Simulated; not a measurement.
**ReS2 (layers cut from the bulk crystal): the gap up the ladder of methods**

Aim: the gap of ReS2 (layers cut from the bulk crystal) at several levels of theory on one structure, with the time that each takes.

Method: density functionals, hybrids and G0W0, plane waves, PAW.

**1. Set-up**

The cell holds 12 atoms: 8 S and 4 Re. Its edges and angles: a = 6.358 Å, b = 6.460 Å, c = 30.200 Å, α = 90.0°, β = 90.0°, γ = 61.2°. It derives from ReS2. Vacuum lies along c.

The structure was relaxed with PBE-D3(BJ). At the settings of the band run the largest force is still 0.10 eV/Å. The runs that relaxed it are not among those shown. Spin-orbit coupling is left out unless a step names it. The Coulomb interaction is cut off across the vacuum.

**2. PBE on the 3×3×1 mesh**

The cheap functional maps the bands first; the places of the edges decide which points the dearer methods must see.

This step: DFT, PBE, plane waves, PAW; PAW set soft_1.

input.yaml

```yaml
crystal:
  lattice:
    - [6.357665358, -0.0033767566, 0.0]
    - [3.1190911668, 5.6574047747, 0.0]
    - [0.0, 0.0, 30.2]
  atoms:
    - { symbol: S, position: [0.3582683423, 0.7692635597, 0.4419683551] }
    - { symbol: S, position: [0.8957908131, 0.7245980455, 0.4478436951] }
    - { symbol: S, position: [0.8586218764, 0.263152861, 0.4549781109] }
    - { symbol: S, position: [0.395811389, 0.2329638561, 0.4604979268] }
    - { symbol: Re, position: [0.6518401096, 0.6405335474, 0.4982297783] }
    - { symbol: Re, position: [0.2240202838, 0.6145324422, 0.4995560248] }
    - { symbol: Re, position: [0.2011098174, 0.042763961, 0.5004439227] }
    - { symbol: Re, position: [0.7732895946, 0.0167629048, 0.5017704558] }
    - { symbol: S, position: [0.0293191229, 0.4243345861, 0.5395020861] }
    - { symbol: S, position: [0.5665070909, 0.3941453228, 0.5450222655] }
    - { symbol: S, position: [0.5293389274, 0.9327025765, 0.552156292] }
    - { symbol: S, position: [0.0668624227, 0.8880363369, 0.5580316449] }
  periodic: [true, true, false]
kpoints:
  mp_grid: { grid: [3, 3, 1] }
  band_path:
    path:
      - [0, 0, 0]
      - [0.5, 0, 0]
      - [0.6666666666667, 0.3333333333333, 0]
      - [0, 0, 0]
    npoints: 10
hamiltonian:
  xc: pbe
  pseudopotentials: { kind: paw, paw: { folder: soft_1 } }
scf:
  occupations: { method: fermi_dirac, width: 0.02 }
  n_extra_bands: 8
output:
  eigenvalues: true
  forces: true
  stress: true
  write_density: true
  write_potential: true
  elf: true
  volumetric_format: npy
```

Started as:

```sh
$ dft run input.yaml --threads 3 --pin off --max-ram 92160MiB --backend cuda --events-out ev --progress --plain --runs-dir out --devices 1 --max-vram 13GiB
```

Numbers of over 12 decimals in the logs are rounded to 6 here.

Log:

```text
Warning: the atoms were moved onto the symmetric positions of the space group found under crystal.symmetry.tolerance 1.0e-5 (fractional; no operation is sought that the atoms, as they stand in a round, miss by more than twice it, and no atom is moved by as much as it), and the run uses the moved positions. Before a round's move an operation carried an atom to 1.45e-5 Å from where it should land, the largest such dist [...]
scf.n_extra_bands = 8 over 54 filled bands (N_el = 108.0): the run solves 62 bands
GPUs: using 1 of 1 available (devices: 1).
Engine: dft, x86_64-unknown-linux-gnu
Pseudopotentials: kind: paw
Pseudopotential: S, paw, valence charge 6, recommended cutoff 420 eV (normal), soft_1/S.paw
Pseudopotential: Re, paw, valence charge 15, recommended cutoff 420 eV (normal), soft_1/Re.paw
Functional definition: PBE
  parameter kappa = 0.804
  parameter beta = 0.066725
  exchange = pbe_x(kappa = kappa, mu = beta*pi^2/3)
  correlation = pbe_c(beta = beta)
device memory: the entry about to start is reckoned to put 7.2 GiB on a device that reports 36.4 GiB free (of which the cap on the GPU budget leaves the run 13.0 GiB)
GPU FFT provider: cuFFT
GPU libraries: cuBLAS 13.8.2, cuFFT 12.4.0, cuSOLVER 12.3.4
Crystal: 12 atoms, lattice volume = 1086.548 Å³
Basis set: ecut = 420 eV, 21233 PW (Γ), exchange–correlation on 90×90×432 points (8 copies of the dense FFT grid, shifted against one another)
Bands: 62, of which v1, the nominal top of the filled ones, is band 54 counted from 1 (53 counted from 0)
Symmetry: 2 space group operations
Space group: P-1 (ITA 2), of the structure as read, at distance tolerance 1.0e-4 Å
k-points: 5 of 9
Non-local potential: S, projectors of the file, l = 0: 2, l = 1: 2, l = 2: 1
Non-local potential: Re, projectors of the file, l = 0: 3, l = 1: 2, l = 2: 2, l = 3: 1
PAW form: soft (Blöchl's): semilocal exchange-correlation on the pseudo side does not see the compensation charge
PAW one-centre angular grid: S, 110 points (default); XC on 64 Gauss nodes
PAW one-centre angular grid: Re, 590 points (default); XC on 64 Gauss nodes
Initial density: superposition of atomic densities (neutral atoms: chi_scale 0, normalization atom)
Initial wavefunctions: pseudopotential atomic-orbital guess
GPU buffer pool allocated for 437400 grid points (all kernels)
GPU transforms: local potential and band sums: pruned to the plane-wave sphere, on 45×45×216
Functional: x = pbe(κ = 0.804, μ = 0.219515), c = pbe(β = 0.066725)
SCF iter   1: F=—  HF=-50701.990444 eV  |F-HF|=—  |Δ(HF+E_count)|=         —  Δρ=2.10e-2  dr2=4.71e0  ethr=3.10e-3  ⟨swp⟩=14.6  Hψ=2203  notcnv=0
preconditioner: auto → Resta (q_TF=auto, 1.857 Å⁻¹)  ε∞=2.6  [insulator: Δε(μ)=1.516 eV  Ē_g=7.861 eV  σ=0.020 eV  W_gap=1.00  n_scr=106 (ndim 8)  ℏωp=9.8 eV  f_vac=0.768  D(μ)=0.00/eV (n_scr^D=0)  ε∞_Penn≈2.6  vacuum switching on, ρ_ref=4.5e-3 e/Å³]
SCF iter   2: F=—  HF=-50700.800689 eV  |F-HF|=—  |Δ(HF+E_count)|=    1.19e0  Δρ=9.27e-3  dr2=1.18e0  ethr=3.10e-3  ⟨swp⟩=3.6  Hψ=788  notcnv=0  defer=11
SCF iter   3: F=—  HF=-50700.733183 eV  |F-HF|=—  |Δ(HF+E_count)|=   6.75e-2  Δρ=6.76e-3  dr2=8.10e-1  ethr=1.10e-3  ⟨swp⟩=4.6  Hψ=638  notcnv=0  defer=11
SCF iter   4: F=—  HF=-50700.634561 eV  |F-HF|=—  |Δ(HF+E_count)|=   9.86e-2  Δρ=2.33e-3  dr2=7.42e-2  ethr=7.50e-4  ⟨swp⟩=4.4  Hψ=724  notcnv=0  defer=11
SCF iter   5: F=—  HF=-50700.644129 eV  |F-HF|=—  |Δ(HF+E_count)|=   9.57e-3  Δρ=2.33e-3  dr2=1.55e-1  ethr=6.87e-5  ⟨swp⟩=5.4  Hψ=843  notcnv=0  defer=11
SCF iter   6: F=—  HF=-50700.627701 eV  |F-HF|=—  |Δ(HF+E_count)|=   1.64e-2  Δρ=3.02e-4  dr2=1.51e-3  ethr=6.87e-5  ⟨swp⟩=3.4  Hψ=513  notcnv=0  defer=11
SCF iter   7: F=—  HF=-50700.627202 eV  |F-HF|=—  |Δ(HF+E_count)|=   4.99e-4  Δρ=1.27e-4  dr2=2.01e-4  ethr=1.40e-6  ⟨swp⟩=4.0  Hψ=805  notcnv=0  defer=11
SCF iter   8: F=—  HF=-50700.627307 eV  |F-HF|=—  |Δ(HF+E_count)|=   1.05e-4  Δρ=5.01e-5  dr2=2.81e-5  ethr=1.87e-7  ⟨swp⟩=3.2  Hψ=715  notcnv=0  defer=11
SCF iter   9: F=—  HF=-50700.627646 eV  |F-HF|=—  |Δ(HF+E_count)|=   3.39e-4  Δρ=1.29e-5  dr2=2.52e-6  ethr=2.60e-8  ⟨swp⟩=3.2  Hψ=684  notcnv=0  defer=11
SCF iter  10: F=—  HF=-50700.627646 eV  |F-HF|=—  |Δ(HF+E_count)|=   6.68e-8  Δρ=3.38e-6  dr2=1.77e-7  ethr=2.34e-9  ⟨swp⟩=3.4  Hψ=761  notcnv=0  defer=11
SCF iter  11: F=-50700.627646 eV  HF=-50700.627646 eV  |F-HF|=7.49e-10  |Δ(HF+E_count)|=   7.07e-9  Δρ=1.09e-6  dr2=1.73e-8  ethr=9.26e-11  ⟨swp⟩=33.0  Hψ=4188  notcnv=0
SCF 1 converged in 11 iterations: F = -50700.627646 eV  dr2 = 1.73e-8
[...]
device memory: the entry about to start is reckoned to put 5.3 GiB on a device that reports 37.1 GiB free (of which the cap on the GPU budget leaves the run 13.0 GiB)
NSCF: frozen V_eff on 31 k-points
SCF converged after 11 iterations
Free energy (F): -50700.627646 eV
Harris-Foulkes:  -50700.627646 eV  (|F-HF|=7.49e-10)
Internal energy: -50700.627646 eV  (E = F + TS)
E sigma→0 (E₀):  -50700.627646 eV
Fermi energy:    -5.059534 eV
--- Per-component energies (eV) ---
  E_band       = -2670.135573
  E_kinetic    = 2939.516039
  E_local      = -189806.027069  (includes V_loc(G=0)·N_el)
  E_nonlocal   = 597.203679
  E_hartree    = 93051.101971
  E_xc         = -2136.671543
  E_vxc        = -1821.200883  (∫ρ·V_xc dr)
  E_paw        = -39686.110007  (= ΣΔE_a)
  E_vpaw       = -681.803593  (= ΣTr[D̂ρ^β])
  E_aug_tail   = 0.000216  (compensation charges beyond the density's cutoff)
  E_ewald      = 84340.359068
  E_smearing   = -0.000000  (= −TS)
  E_closure    = 0.000000  (closes the sum)
  Σ components = -50700.627646   (vs F -50700.627646, Δ=0.00e0)
--- Forces (eV/Å), atoms counted from 1 ---
  atom   1  S     -0.00709560     0.01302742    -0.10365551
  atom   2  S      0.00602914     0.00090204    -0.09840331
  atom   3  S     -0.00367296     0.00557942    -0.08299996
  atom   4  S      0.00273417    -0.00496759    -0.07017251
  atom   5  Re     0.00053062    -0.00995945    -0.01328009
  atom   6  Re     0.00394025     0.00026998    -0.00133581
  atom   7  Re    -0.00394025    -0.00026998     0.00133581
  atom   8  Re    -0.00053062     0.00995945     0.01328009
  atom   9  S     -0.00273417     0.00496759     0.07017251
  atom  10  S      0.00367296    -0.00557942     0.08299996
  atom  11  S     -0.00602914    -0.00090204     0.09840331
  atom  12  S      0.00709560    -0.01302742     0.10365551
  max |Σ_I F_I| component: 1.73e-18 eV/Å
--- 2D stress c σ (N/m, compression-positive) ---
        1.602069      -0.006004       0.000000
       -0.006004       1.603199       0.000000
        0.000000       0.000000       0.000000
  P = ½ c Tr σ = 1.6026 N/m
--- Band table (eV; the first three rows and the last of 5) ---
  k-point 0: bands = [... 50 lower, -6.2318, -6.2065, -6.0565, -5.7954, -4.3257, -3.7289, -3.6283, -3.4997, ... 4 higher]
  k-point 1: bands = [... 50 lower, -6.5603, -6.3438, -5.9790, -5.8577, -4.0896, -3.7249, -3.6326, -3.5540, ... 4 higher]
  k-point 2: bands = [... 50 lower, -6.4504, -6.3952, -6.3248, -5.8932, -4.0516, -3.7195, -3.6160, -3.5358, ... 4 higher]
  k-point 4: bands = [... 50 lower, -6.5768, -6.4013, -6.2458, -6.1252, -4.0629, -3.9645, -3.6947, -3.4952, ... 4 higher]
```

Elapsed: 10 s, on 1 × NVIDIA H100 80GB HBM3 (shared by 6 runs) with 3 threads of AMD EPYC 7R13 (Zen 3), shared host; peak memory 1.3 GiB; 11 s of CPU time.

Reading the cycles: dr2 is the Hartree energy of the density residual (eV), the measure of convergence; HF is the Harris–Foulkes estimate of the energy, which meets the free energy F at convergence.

Numbers from this step:

| Quantity | Value |
| --- | --- |
| filled bands | 54 |
| gap | 1.450 eV |
| valence top at | k = (0.133, 0.067, 0.000) |
| conduction bottom at | Γ |
| least direct gap | 1.470 eV |
| cell height | 30.2 Å |
| thickness between outer atoms | 3.505 Å |
| ionisation potential (top face) | 5.776 eV |
| electron affinity (top face) | 4.326 eV |

The gap is indirect, with the least direct gap 0.020 eV higher.

**3. PBE+SOC on the 6×6×1 mesh**

The many-body steps leave out spin-orbit coupling, so its effect is taken from a two-component run, with twice the bands.

This step: DFT, PBE with spin-orbit coupling, plane waves, PAW; PAW set soft_1.

input.yaml, as its differences from that of step 2:

```diff
@@ -20,3 +20,3 @@
 kpoints:
-  mp_grid: { grid: [3, 3, 1] }
+  mp_grid: { grid: [6, 6, 1] }
   band_path:
@@ -30,6 +30,9 @@
   xc: pbe
-  pseudopotentials: { kind: paw, paw: { folder: soft_1 } }
+  pseudopotentials: { kind: paw_fr, paw: { folder: soft_1 } }
 scf:
-  occupations: { method: fermi_dirac, width: 0.02 }
-  n_extra_bands: 8
+  occupations: { method: fixed }
+  n_extra_bands: 16
+magnetization:
+  noncollinear: true
+  spin_orbit: true
 output:
@@ -38,5 +41 @@
   stress: true
-  write_density: true
-  write_potential: true
-  elf: true
-  volumetric_format: npy
```

Log:

```text
[...]
GPUs: using 1 of 1 available (devices: 1).
[...]
non-collinear run that drives no moment, with spin-orbit: no starting moment large enough to seed its density (crystal.atoms[].spin), no starting occupations that ask for one, no magnetisation constraint and no magnetic field, so the semilocal B_xc is pinned to zero
[...]
GPU FFT provider: cuFFT
GPU libraries: cuBLAS 13.8.2, cuFFT 12.4.0, cuSOLVER 12.3.4
Crystal: 12 atoms, lattice volume = 1086.548 Å³
Basis set: ecut = 420 eV, 21233 PW (Γ), exchange–correlation on 90×90×432 points (8 copies of the dense FFT grid, shifted against one another)
Bands: 124, of which v1, the nominal top of the filled ones, is band 108 counted from 1 (107 counted from 0)
Symmetry: 2 space group operations + 2 with time reversal
[...]
k-points: 20 of 36
[...]
atom   8  Re     0.02481115     0.00187094     0.02027879
  atom   9  S      0.00137505     0.00150480     0.05952333
  atom  10  S     -0.00304172    -0.00249998     0.08959493
  atom  11  S     -0.00306040     0.01153740     0.10693844
  atom  12  S     -0.00037124    -0.00706010     0.12468307
  max |Σ_I F_I| component: 2.78e-17 eV/Å
--- 2D stress c σ (N/m, compression-positive) ---
        1.645431      -0.014927       0.000000
       -0.014927       1.633523       0.000000
        0.000000       0.000000       0.000000
  P = ½ c Tr σ = 1.6395 N/m
--- Band table (eV; the first three rows and the last of 20) ---
  k-point 0: bands = [... 104 lower, -6.0157, -6.0157, -5.7133, -5.7133, -4.3647, -4.3647, -3.7817, -3.7817, ... 12 higher]
  k-point 1: bands = [... 104 lower, -5.9647, -5.9647, -5.7342, -5.7342, -4.2582, -4.2582, -3.7870, -3.7870, ... 12 higher]
  k-point 2: bands = [... 104 lower, -6.0255, -6.0255, -5.7372, -5.7372, -4.1232, -4.1232, -3.8100, -3.8100, ... 12 higher]
  k-point 19: bands = [... 104 lower, -6.2131, -6.2131, -6.0646, -6.0646, -4.0915, -4.0915, -3.8423, -3.8423, ... 12 higher]
[key lines of the parts left out:]
SCF converged after 11 iterations
Magnetization: |M| = 0.0000 μB,  M = (+0.0000, +0.0000, +0.0000) μB
Free energy (F): -50808.154820 eV
Fermi energy:    -5.713294 eV
```

Elapsed: 25 s, on 1 × NVIDIA H100 80GB HBM3 (shared by 6 runs) with 3 threads; peak memory 4 GiB.

Numbers from this step:

| Quantity | Value |
| --- | --- |
| filled bands | 108 |
| gap | 1.345 eV |
| valence top at | k = (0.067, 0.033, 0.000) |
| conduction bottom at | Γ |
| least direct gap | 1.349 eV |
| cell height | 30.2 Å |
| thickness between outer atoms | 3.505 Å |
| ionisation potential (top face) | 5.710 eV |
| electron affinity (top face) | 4.365 eV |

The gap stands −0.11 eV against PBE.

**4. r2SCAN on the 6×6×1 mesh**

The meta-GGA depends on the orbitals through the kinetic-energy density, which usually opens the gap somewhat.

This step: DFT, r2SCAN, plane waves, PAW; PAW set soft_1.

input.yaml, as its differences from that of step 3:

```diff
@@ -23,16 +23,13 @@
     path:
-      - [0, 0, 0]
-      - [0.5, 0, 0]
-      - [0.6666666666667, 0.3333333333333, 0]
-      - [0, 0, 0]
-    npoints: 10
+      - [0.0, 0.0, 0.0]
+      - [0.5, 0.0, 0.0]
+      - [0.6666666667, 0.3333333333, 0.0]
+      - [0.1333333333, 0.0666666667, 0.0]
+    npoints: 1
 hamiltonian:
-  xc: pbe
-  pseudopotentials: { kind: paw_fr, paw: { folder: soft_1 } }
+  xc: r2scan
+  pseudopotentials: { kind: paw, paw: { folder: soft_1 } }
 scf:
   occupations: { method: fixed }
-  n_extra_bands: 16
-magnetization:
-  noncollinear: true
-  spin_orbit: true
+  n_extra_bands: 8
 output:
```

Log:

```text
[...]
GPUs: using 1 of 1 available (devices: 1).
[...]
GPU FFT provider: cuFFT
GPU libraries: cuBLAS 13.8.2, cuFFT 12.4.0, cuSOLVER 12.3.4
Crystal: 12 atoms, lattice volume = 1086.548 Å³
Basis set: ecut = 500 eV, 27579 PW (Γ), exchange–correlation on 192×192×900 points (64 copies of the dense FFT grid, shifted against one another)
[...]
k-point 0: bands = [... 50 lower, -6.4970, -6.4501, -6.3253, -6.0204, -4.4326, -3.8221, -3.7378, -3.6048, ... 4 higher]
  k-point 1: bands = [... 50 lower, -6.7134, -6.6082, -6.1608, -6.0989, -4.3198, -3.8170, -3.7320, -3.4888, ... 4 higher]
  k-point 2: bands = [... 50 lower, -6.8268, -6.5877, -6.2215, -6.1063, -4.1771, -3.8310, -3.7215, -3.6252, ... 4 higher]
  k-point 19: bands = [... 50 lower, -6.6189, -6.5992, -6.5191, -6.3583, -4.1566, -3.9334, -3.8756, -3.6912, ... 4 higher]
[key lines of the parts left out:]
SCF converged after 11 iterations
Free energy (F): -50781.944116 eV
Fermi energy:    -6.009130 eV
P = ½ c Tr σ = 0.2292 N/m
```

Wall time 17 s (1 × NVIDIA H100 80GB HBM3 (shared by 6 runs) with 3 threads); peak memory 2.5 GiB.

This step gave:

| Property | Result |
| --- | --- |
| gap | 1.573 eV |
| valence top at | k = (0.133, 0.067, 0.000) |
| conduction bottom at | Γ |
| least direct gap | 1.588 eV |
| ionisation potential (top face) | 6.005 eV |
| electron affinity (top face) | 4.433 eV |

The gap stands +0.12 eV against PBE.

**5. HSE06 on the 3×3×1 mesh**

HSE06 mixes in a quarter of exact exchange at short range. Exchange couples all pairs of k points, which makes a full band path dear, so levels are read on the mesh and at chosen points.

This step: DFT, HSE06, plane waves, PAW; PAW set soft_1.

input.yaml, as its differences from that of step 4:

```diff
@@ -20,3 +20,3 @@
 kpoints:
-  mp_grid: { grid: [6, 6, 1] }
+  mp_grid: { grid: [3, 3, 1] }
   band_path:
@@ -29,3 +29,3 @@
 hamiltonian:
-  xc: r2scan
+  xc: hse06
   pseudopotentials: { kind: paw, paw: { folder: soft_1 } }
@@ -34,5 +34,4 @@
   n_extra_bands: 8
+  convergence: { dr2_threshold: 1.0e-10 }
 output:
   eigenvalues: true
-  forces: true
-  stress: true
```

Log:

```text
[...]
GPUs: using 1 of 1 available (devices: 1).
[...]
davidson cushion auto → on  (no smearing: the cushion is to keep the highest requested band from converging to the state above it; pin scf.eigensolver.cushion to override)
[...]
GPU FFT provider: cuFFT
GPU libraries: cuBLAS 13.8.2, cuFFT 12.4.0, cuSOLVER 12.3.4
Crystal: 12 atoms, lattice volume = 1086.548 Å³
Basis set: ecut = 420 eV, 21233 PW (Γ)
[...]
k-point 0: bands = [... 50 lower, -6.8481, -6.7750, -6.6533, -6.3409, -4.2503, -3.5569, -3.4606, -3.3210, ... 4 higher]
  k-point 1: bands = [... 50 lower, -7.2036, -6.9589, -6.5656, -6.4284, -3.9698, -3.5830, -3.4508, -3.3349, ... 4 higher]
  k-point 2: bands = [... 50 lower, -7.0765, -7.0288, -6.9427, -6.4792, -3.9075, -3.5466, -3.4621, -3.3511, ... 4 higher]
  k-point 4: bands = [... 50 lower, -7.2359, -7.0116, -6.8683, -6.7454, -3.9491, -3.7927, -3.5189, -3.2766, ... 4 higher]
  the weakly bound empty levels are not read free of the cell's end (exact_exchange)
[key lines of the parts left out:]
Free energy (F): -50709.207874 eV
Fermi energy:    -6.340905 eV
```

Elapsed: 61 s, on 1 × NVIDIA H100 80GB HBM3 (shared by 6 runs) with 3 threads; peak memory 2.4 GiB; 87 s of CPU time.

This step gave:

* gap: 2.081 eV
* valence top at: k = (0.133, 0.067, 0.000)
* conduction bottom at: Γ
* least direct gap: 2.091 eV
* ionisation potential (top face): 6.331 eV
* electron affinity (top face): 4.250 eV

The gap stands +0.63 eV against PBE.

**6. PBE0 on the 3×3×1 mesh**

PBE0 differs from HSE06 by long-range exchange, so the pair shows what that tail is worth.

This step: DFT, PBE0, plane waves, PAW; PAW set soft_1.

input.yaml, as its differences from that of step 5:

```diff
@@ -29,3 +29,3 @@
 hamiltonian:
-  xc: hse06
+  xc: pbe0
   pseudopotentials: { kind: paw, paw: { folder: soft_1 } }
@@ -34,3 +34,2 @@
   n_extra_bands: 8
-  convergence: { dr2_threshold: 1.0e-10 }
 output:
```

Log:

```text
[...]
GPUs: using 1 of 1 available (devices: 1).
[...]
GPU FFT provider: cuFFT
GPU libraries: cuBLAS 13.8.2, cuFFT 12.4.0, cuSOLVER 12.3.4
Crystal: 12 atoms, lattice volume = 1086.548 Å³
Basis set: ecut = 420 eV, 21233 PW (Γ)
Bands: 62, of which v1, the nominal top of the filled ones, is band 54 counted from 1 (53 counted from 0)
Symmetry: 2 space group operations
[...]
k-points: 5 of 9
[...]
k-point 0: bands = [... 50 lower, -7.2219, -7.1380, -7.0203, -6.6992, -3.9186, -3.2094, -3.1018, -2.9649, ... 4 higher]
  k-point 1: bands = [... 50 lower, -7.5814, -7.3348, -6.9342, -6.7922, -3.6267, -3.2327, -3.0911, -2.9757, ... 4 higher]
  k-point 2: bands = [... 50 lower, -7.4521, -7.4069, -7.3159, -6.8451, -3.5603, -3.1939, -3.1056, -2.9945, ... 4 higher]
  k-point 4: bands = [... 50 lower, -7.6165, -7.3844, -7.2436, -7.1196, -3.6028, -3.4379, -3.1648, -2.9172, ... 4 higher]
  the weakly bound empty levels are not read free of the cell's end (exact_exchange)
[key lines of the parts left out:]
Free energy (F): -50700.495461 eV
Fermi energy:    -6.699169 eV
```

It took 58 s on 1 × NVIDIA H100 80GB HBM3 (shared by 6 runs) with 3 threads; peak memory 2.4 GiB.

This step gave:

* gap: 2.767 eV
* valence top at: k = (0.133, 0.067, 0.000)
* conduction bottom at: Γ
* least direct gap: 2.781 eV
* ionisation potential (top face): 6.685 eV
* electron affinity (top face): 3.919 eV

The gap stands +1.32 eV against PBE.

[end of part 1 of 2]

[Paths, hosts, dates, memory and timing lines, banners, echoed tables and standing remarks are left out of the program output.]

[Logs are printed without paths, hosts, clocks, repeated set-up lines and the standing remarks that a program may print on its own settings, such as how far it seeks lower states.]

[Runs of the session that timed out or met a known fault of the program may be left out.]

[Cells called generated may have been cut or substituted from an entry of the Crystallography Open Database or the Materials Project.]

[Hosts, paths, dates, database ids (printed as entryN), source tags and the programs' standing remarks are cut or masked in the printed files.]
